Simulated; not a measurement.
# The hydrogen interstitial H_i (bond centre, by S) in SrAl2S4 (Cccm) at charge −1, part 2 of 2

Wanted: the geometry of H_i (bond centre, by S) at charge −1 in SrAl2S4 (Cccm), and the states that it brings. We take a cell of 56 host atoms with 1 H put in.

Plane-wave PAW DFT, PBEsol; relaxation and single points of a defect supercell at fixed charge in a uniform background.

So far: Starting point; Relaxing the atoms, PBEsol.

### 2. Relaxing the atoms, PBEsol (continued)

Level of this step: plane-wave PAW DFT, PBEsol; relaxation of all atoms of a defect supercell at fixed charge in a uniform background.

Relaxation path (22 of 25):

```
step  energy less that of the first step (eV)  largest force component (eV/Å)
   1                                   0.0000                         17.2890
   2                                  -4.7045                          8.8334
   3                                  -7.7027                          4.6501
   4                                  -9.0284                          2.2182
   6                                 -10.0540                          1.1353
   7                                 -10.2420                          0.8823
   8                                 -10.3797                          0.5420
   9                                 -10.4817                          0.3418
  10                                 -10.5807                          0.4278
  11                                 -10.7048                          0.5812
  12                                 -10.8858                          0.7299
  14                                 -11.2916                          0.5863
  15                                 -11.4096                          0.2267
  16                                 -11.4952                          0.1922
  17                                 -11.5490                          0.1303
  18                                 -11.5898                          0.1219
  19                                 -11.6126                          0.1043
  20                                 -11.6190                          0.0702
  22                                 -11.6213                          0.0325
  23                                 -11.6214                          0.0452
  24                                 -11.6217                          0.0054
  25                                 -11.6217                          0.0054
```

The atoms that moved most (Å, from the sites as typed, ahead of the random displacement, the mean shift of all atoms taken out):

```
atom      dx      dy      dz  length
 H57  -1.054   0.863   1.629   2.123
Al13  -0.069   0.371   0.504   0.630
 S47  -0.312  -0.489   0.122   0.593
 Sr3   0.350  -0.176  -0.142   0.416
 S53   0.149   0.192   0.214   0.323
 S26   0.163   0.072  -0.191   0.261
 S29  -0.107   0.184   0.149   0.260
 Sr5   0.032   0.141   0.102   0.177
```

The largest force component ends at 0.0054 eV/Å, within the tolerance of 0.02 eV/Å. The energy fell by 11.62 eV, counted from the randomly displaced start.

Neighbours of H57 at the end:

```
atom  distance (Å)
Al13         1.701
 Sr3         2.570
 S26         2.716
 S47         2.716
 S31         2.824
 S41         3.133
 Sr2         3.344
 S53         3.658
```

### 3. Levels and charges at this geometry

The relaxed structure is kept and the sampling changed to a 2×2×2 shifted mesh. This run also reports how far each state near the gap is spread.

The sampling is now a 2×2×2 shifted mesh.

The input, qm1.point/input.yaml:

```yaml
crystal:
  checkpoint: "../qm1.relax.run"
  host: checkpoint
total_charge: -1
basis:
  ecutwfc: 420
  xc_grid: 2
hamiltonian:
  xc: pbesol
kpoints:
  mp_grid: { grid: [2, 2, 2], shift: [0.5, 0.5, 0.5] }
scf:
  occupations: { method: fermi_dirac, width: 0.01 }
  max_iter: 100
output:
  forces: true
  eigenvalues: true
  charged_corrections:
    epsilon: [5.15, 4.65, 4.64]
    static_epsilon: [9.32, 8.46, 7.92]
    defect_position: [0.351651, 0.648349, 0.484073]
  eigenstates: { localisation: true }
  populations: true
  band_densities: [{ bands: [v1, v1] }, { bands: [c1, c1] }]
  write_density: true
  write_potential: true
  volumetric_format: npy
checkpoint:
  read: "../qm1.relax.run"
  write: "../qm1.point.run"
  compress: false
  write_wavefunctions: false
  write_every: 100000
```

Run with:

```
$ dft run input.yaml --threads 4 --pin off --max-ram 7536MiB --backend cpu --events-out ev --progress --plain --runs-dir out
```

Numbers of over 12 decimals in the logs are rounded to 6 here.

What it wrote:

```text
[...]
crystal.checkpoint: the structure is that of <dir>, a `relax` run, at its step 25: its result, under pbesol at a charge of -1 e; 57 atoms read, 0 with a starting moment; crystal.structure_sha256 for this input is
[...]
Crystal: 57 atoms, lattice volume = 1277.713 Å³
Basis set: ecut = 420 eV, 24919 PW (Γ), exchange–correlation on 200×162×160 points (8 copies of the dense FFT grid, shifted against one another)
Bands: 218, of which v1, the nominal top of the filled ones, is band 161 counted from 1 (160 counted from 0)
Symmetry: 1 space group operations
[...]
k-points: 4 of 8 (time reversal used)
[...]
SCF iter   6: F=-64737.602578 eV  HF=-64737.602578 eV  |F-HF|=2.46e-8  |Δ(HF+E_count)|=   1.69e-7  Δρ=6.38e-7  dr2=1.20e-8  ethr=3.11e-11  ⟨swp⟩=10.2  Hψ=5720  notcnv=0
SCF 1 converged in 6 iterations: F = -64737.602578 eV  dr2 = 1.20e-8
[...]
SCF converged after 6 iterations
Free energy (F): -64737.602578 eV
[...]
Internal energy: -64737.602578 eV  (E = F + TS)
E sigma→0 (E₀):  -64737.602578 eV
Fermi energy:    6.755911 eV
[...]
--- Forces (eV/Å), atoms counted from 1 ---
  atom   1  Sr     0.00024707    -0.01240020    -0.00982136
  atom   2  Sr     0.00425802    -0.00172839    -0.00856166
  [... 7 atoms left out ...]
  atom  10  Al     0.01065872    -0.00668474    -0.00944227
  [... 2 atoms left out ...]
  atom  13  Al    -0.01513250     0.00608693     0.01811752
  [... 12 atoms left out ...]
  atom  26  S      0.02279563     0.01386865     0.00540437
  [... 2 atoms left out ...]
  atom  29  S     -0.01818330     0.00192481    -0.01622091
  [... 1 atom left out ...]
  atom  31  S     -0.01967535    -0.00090484    -0.01458013
  [... 9 atoms left out ...]
  atom  41  S     -0.01664642     0.00470136     0.00310215
  [... 5 atoms left out ...]
  atom  47  S      0.03055040     0.00231392     0.00894599
  [... 5 atoms left out ...]
  atom  53  S     -0.03605167     0.00307748    -0.01073126
  [... 3 atoms left out ...]
  atom  57  H     -0.00050982    -0.00937854    -0.00812211
  max |Σ_I F_I| component: 1.64e-5 eV/Å
[...]
F Makov-Payne    = n/a  (the rows are of the electrons' constant alone; dft place-levels tells what screens the charge)
[...]
--- Band table (eV) ---
[...]
[... further k-points left out ...]
--- Löwdin populations: 57 sites ---
  site symbol       q [e]
     0     Sr      8.3333
     1     Sr      8.3197
  [... 7 atoms left out ...]
     9     Al      2.4770
  [... 2 atoms left out ...]
    12     Al      2.5439
  [... 12 atoms left out ...]
    25      S      6.6286
  [... 2 atoms left out ...]
    28      S      6.6338
  [... 1 atom left out ...]
    30      S      6.5718
  [... 9 atoms left out ...]
    40      S      6.5499
  [... 5 atoms left out ...]
    46      S      6.6264
  [... 5 atoms left out ...]
    52      S      6.6098
  [... 3 atoms left out ...]
    56      H      1.3214
  spilling = 0.012627 (of n_electrons = 322.000000)
--- Band densities, each state counted as filled ---
  window                                       electrons  max residual (eV)  cut levels
  bands: [v1, v1]                               2.000000             3.4e-9           0
  bands: [c1, c1]                               2.000000             3.6e-4           0
```

Wall time 39 s (4 threads of Intel Xeon 6975P-C (Granite Rapids), shared host); peak memory 4.9 GiB; 2.4 min of CPU time.

In the SCF lines HF is the Harris–Foulkes energy and dr2 the Hartree energy of the density residual, in eV; the loop may stop once dr2 is under the threshold and the program's other checks hold. Hψ counts applications of the Hamiltonian.

Under PBEsol at a 2×2×2 shifted mesh the largest force component on this structure is 0.04 eV/Å.

States next to the filling edge at the first k-point, on the run's own zero (eigenstates.tsv). The participation number counts the atoms that a state is spread over, of 57; bands count from 0.

```
spin  band  energy (eV)  occupation  participation  largest share on  share
both   155        4.236        2.00           30.0               S38   0.07
both   156        4.263        2.00           30.3               S26   0.05
both   157        4.287        2.00           33.7               S26   0.05
both   158        4.478        2.00           10.3               S29   0.20
both   159        4.606        2.00           13.8               S47   0.15
both   160        5.122        2.00            5.5               H57   0.31
both   161        8.360        0.00           44.2               Sr7   0.05
both   162        8.436        0.00           39.8               Sr8   0.07
both   163        8.508        0.00           40.5              Al22   0.05
both   164        8.558        0.00           47.5              Al21   0.05
both   165        8.629        0.00           52.5               Sr7   0.03
```

Under PBEsol at the first k-point of a 2×2×2 shifted mesh, the highest filled state is spread over 5 of 57 atoms, and the lowest empty one, 3.24 eV above it, is spread over 44 of 57 atoms.

Löwdin populations of the atoms near the centre, and their excess over far atoms of the same element, which can also hold differences between inequivalent host sites (the log counts sites from 0):

```
atom  distance from the centre (Å)  electrons  excess
Al13                          1.06      2.544   0.084
 S26                          1.33      6.629   0.057
 H57                          2.11      1.321       -
Al10                          2.40      2.477   0.017
 S29                          2.47      6.634   0.062
 S53                          2.68      6.610   0.038
 S47                          3.44      6.626   0.055
 S31                          3.54      6.572   0.000
```

Smooth density of the highest filled band in the ac plane at fractional y = 0.648, through the centre, with atoms of Sr and Al and S within 0.45 Å of it.

Ten steps, logarithmic in the rise over the least value, from '0' (0.00 Å⁻³) to '9' (0.20 Å⁻³), each cell a mean:
```
12210000000000000000013444321000000000000
01210000000000000000001122221000000000000
00001110000000000000000001110000000000000
00011100000000000000000000000000000000000
00000012322000000000000000000000000000000
00000023454310000000000000000000000000000
00000023566641000000000000000000000000000
00000012457763000000000000000000000000000
00000000135652332000000000000000000000000
00000000001136775200000000000000000000000
00000000000157987410000000000000000000000
00000000000035776301211000000000000000000
00000000000002453134543210000000000000000
00000000000000121257876532100000000000000
00000000000000011258999753210000000000000
00000000000000000036899875321000000000000
00000000000000000232467765421000000000000
00000000000000000245432344321000000000000
00000000000000000025776421111000000000000
00000000011001100002578763100000000000000
00000000011212210013345765310000000000000
00000000001220232013567643321000000000000
00000000001121133102467774100000000000000
11000000000011012100245665310000000000000
```
Columns run along a (14.7 Å), rows up along c (11.9 Å). Atoms in or near the plane, at fractional coordinates: Sr at (0.13, 0.38), Sr at (0.11, 0.89), Al at (0.43, 0.37), Al at (0.37, 0.89), Al at (0.87, 0.37), Al at (0.86, 0.87), S at (0.32, 0.09), S at (0.30, 0.62), S at (0.83, 0.08), S at (0.84, 0.58).

Smooth density of the lowest empty band in the ac plane at fractional y = 0.648, through the centre, with atoms of Sr and Al and S within 0.45 Å of it.

Ten steps, logarithmic in the rise over the least value, from '0' (0.23 × 1e-3 Å⁻³) to '9' (7.47 × 1e-3 Å⁻³), each cell a mean:
```
67765555677876654345678899864578875245556
55565765567776567645677888875357875334445
57887787555665446765567788876535764334555
66899788765554225665456777877643576534555
66677657776655423454345677777654467765446
66554434677765543244434566677665445776535
67643333567765443334665555556666544566545
66643344456774333333455544444456664345555
55543344445663565554333433333323676334445
44443234444566887666666543445543345334455
55432223333456787777787765445565422555455
55532223333467764467888877544566531566545
45653333334578998636889988764446652356533
23444354333468999876789998775434542456542
34676488643336888898789999876543442256654
44689889864421578889878999887654455336665
43457767776554236789877888887654345655655
33234543455555543467765678887654334455544
43312333234455665444566677777654321233333
56542223334434555555678887777644542123344
56664333334553555444457888777654675344455
65555444443454565433468865677765565466666
76544455665433356555679997456777655467777
77654455677765303556678999745788764466677
```
Columns run along a (14.7 Å), rows up along c (11.9 Å). Atoms in or near the plane, at fractional coordinates: Sr at (0.13, 0.38), Sr at (0.11, 0.89), Al at (0.43, 0.37), Al at (0.37, 0.89), Al at (0.87, 0.37), Al at (0.86, 0.87), S at (0.32, 0.09), S at (0.30, 0.62), S at (0.83, 0.08), S at (0.84, 0.58).

Valence density in the ac plane at fractional y = 0.648, through the centre, with atoms of Sr and Al and S within 0.45 Å of it. It is the smooth field of the valence electrons, not physical close to the nuclei.

Values in e/Å³, 13 rows by 16 columns, each cell a mean:
```
0.9 1.7 0.3 0.1 0.1 0.3 0.3 0.1 0.0 0.0 0.1 0.1 0.1 0.3 0.4 0.2
0.4 2.1 1.7 0.1 0.1 0.1 0.1 0.1 0.0 0.0 0.0 0.0 0.1 0.1 0.1 0.1
0.2 0.4 0.9 0.2 0.1 0.1 0.2 0.3 0.2 0.0 0.0 0.0 0.0 0.1 0.2 0.4
0.9 0.4 0.1 0.2 0.4 0.2 0.1 0.5 0.8 0.3 0.0 0.1 0.2 0.1 0.1 0.5
0.7 0.7 0.1 0.2 0.9 0.8 0.2 0.1 0.7 0.6 0.1 0.1 0.7 0.7 0.2 0.1
0.1 0.2 0.1 0.1 0.4 1.0 0.5 0.1 0.1 0.2 0.1 0.1 0.5 0.8 0.8 0.1
0.3 0.6 0.1 0.0 0.1 0.4 0.4 0.1 0.0 0.0 0.0 0.1 0.2 0.6 0.7 0.2
0.3 2.2 1.4 0.1 0.1 0.2 0.1 0.2 0.2 0.0 0.0 0.0 0.1 0.1 0.2 0.1
0.1 1.0 2.1 0.4 0.1 0.1 0.1 0.2 0.3 0.1 0.0 0.0 0.1 0.1 0.1 0.2
0.5 0.2 0.3 0.2 0.1 0.1 0.1 0.3 0.2 0.1 0.0 0.0 0.1 0.1 0.2 0.5
0.9 0.6 0.1 0.2 0.6 0.4 0.1 0.3 0.8 0.3 0.0 0.1 0.4 0.3 0.1 0.3
0.3 0.5 0.1 0.1 0.7 0.9 0.4 0.1 0.8 0.8 0.2 0.1 0.7 0.9 0.4 0.1
0.2 0.2 0.1 0.1 0.3 0.9 0.7 0.1 0.1 0.4 0.2 0.1 0.3 0.9 0.9 0.2
```
Columns run along a (14.7 Å), rows up along c (11.9 Å). Atoms in or near the plane, at fractional coordinates: Sr at (0.13, 0.38), Sr at (0.11, 0.89), Al at (0.43, 0.37), Al at (0.37, 0.89), Al at (0.87, 0.37), Al at (0.86, 0.87), S at (0.32, 0.09), S at (0.30, 0.62), S at (0.83, 0.08), S at (0.84, 0.58).

From the caveats of place-levels on the PBEsol run of this state at a 2×2×2 shifted mesh, each cut to its opening words:

- charge −1: it parts from the run at its places by a charge that spreads by about 2.1 Å along one vector (1.6 Å or more is wide), by its potential at epsilon [5.15, 4.65, [...]

### 4. Results

* charge: −1
* total moment: none, the run has no spin polarisation
* energy gained in the first finished relaxation of this state as set up: 11.62 eV, from the start as set up
* largest displacement from the places given at the start: 2.12 Å
* neighbours of H57: Al 1.70, Sr 2.57, S 2.72, S 2.72, S 2.82, S 3.13 Å
* highest filled state at the first k-point: spread over 5 of 57 atoms
* lowest empty state at the first k-point: 3.24 eV above it, spread over 44 of 57 atoms

**Reading.** At charge −1 the cell relaxes by 11.62 eV from its start (a figure that depends in part on that start) in its first finished relaxation; after the last one (PBEsol) atoms stand up to 2.12 Å from the places given at the start; at the first k-point the highest filled state is spread over 5 of 57 atoms and the lowest empty one lies 3.24 eV above it. place-levels (PBEsol) holds charge −1 at 0 μB, and puts (0/−1) at 1.07 eV (no change of the lowest state) above the valence top, with a gap of 3.80 eV. The energy fell by 11.622 eV from the randomly displaced start; against the sites as typed, H57 ends farthest off, by 2.12 Å, once the mean shift is taken out. H57 ends 2.11 Å from where it was put, so the defect's name tells the start alone. Against a neutral run at the same places, place-levels reads the difference in charge as wide (2.14 Å where it is widest against the cell, wide from 1.60 Å); the carrier so read can be that of either run. Limits: PBEsol makes the gap too small and tends to spread out bound carriers.

[Logs are printed without paths, hosts, clocks, repeated set-up lines and the standing remarks that a program may print on its own settings, such as how far it seeks lower states.]

[Hosts, paths, dates, database ids (printed as entryN), source tags and the programs' standing remarks are cut or masked in the printed files.]

[A defect's name tells the site on which it was built; relaxed atoms can leave that site.]

[For some hosts the program warned that the k-mesh of the response run may be too coarse for force constants and the static dielectric constant; such warnings are not shown here.]
